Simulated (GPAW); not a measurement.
An input for GPAW 26.7.0 (MgO2 (R-3m)):

```python
import json
import numpy as np
from gpaw.mpi import world
from gpaw.response.g0w0 import G0W0

gw = G0W0('full.gpw',
    filename='gw',
    kpts=[0, 12],
    bands=(9, 13),
    ecut=200.0,
    integrate_gamma='WS',
    ppa=True,
    ecut_extrapolation=True)
gw.calculate()
res = {mode: {k: v for k, v in r.items() if k != 'sigma_eskwn'}
       for mode, r in gw.all_results.items()}

if world.rank == 0:
    with open('result.json', 'w') as f:
        json.dump(res, f, default=lambda x: x.tolist())
```

```sh
mpirun -n 4 gpaw python run.py
```

The stored states that it reads are on a 4×4×4 mesh. The structure is trigonal, space group R-3m (No. 166). Conventional cell: a = 3.210 Å, b = 3.210 Å, c = 10.482 Å, α = 90.00°, β = 90.00°, γ = 120.00°. Mg has 6 O at 2.11 Å nearest. Nearest to O lie 1 O at 1.49 Å and 3 Mg at 2.11 Å. Farther neighbours and most contacts between anions are not listed.

Q: How long will it take on 4 MPI ranks of Arm Neoverse V2, shared host, and how much memory?

It took 2.3 min; on shared hardware allow 68 s to 4.6 min. Peak host memory was 1.3 GiB.

The screening grows as filled bands × empty bands × pairs of k points, times the square of the screening basis for the matrix.

[Paths, hosts, dates, memory and timing lines, banners, echoed tables and standing remarks are left out of the program output.]

[Logs are printed without paths, hosts, clocks, repeated set-up lines and the standing remarks that a program may print on its own settings, such as how far it seeks lower states.]

[Runs of the session that timed out or met a known fault of the program may be left out.]

[Hosts, paths, dates, database ids (printed as entryN), source tags and the programs' standing remarks are cut or masked in the printed files.]
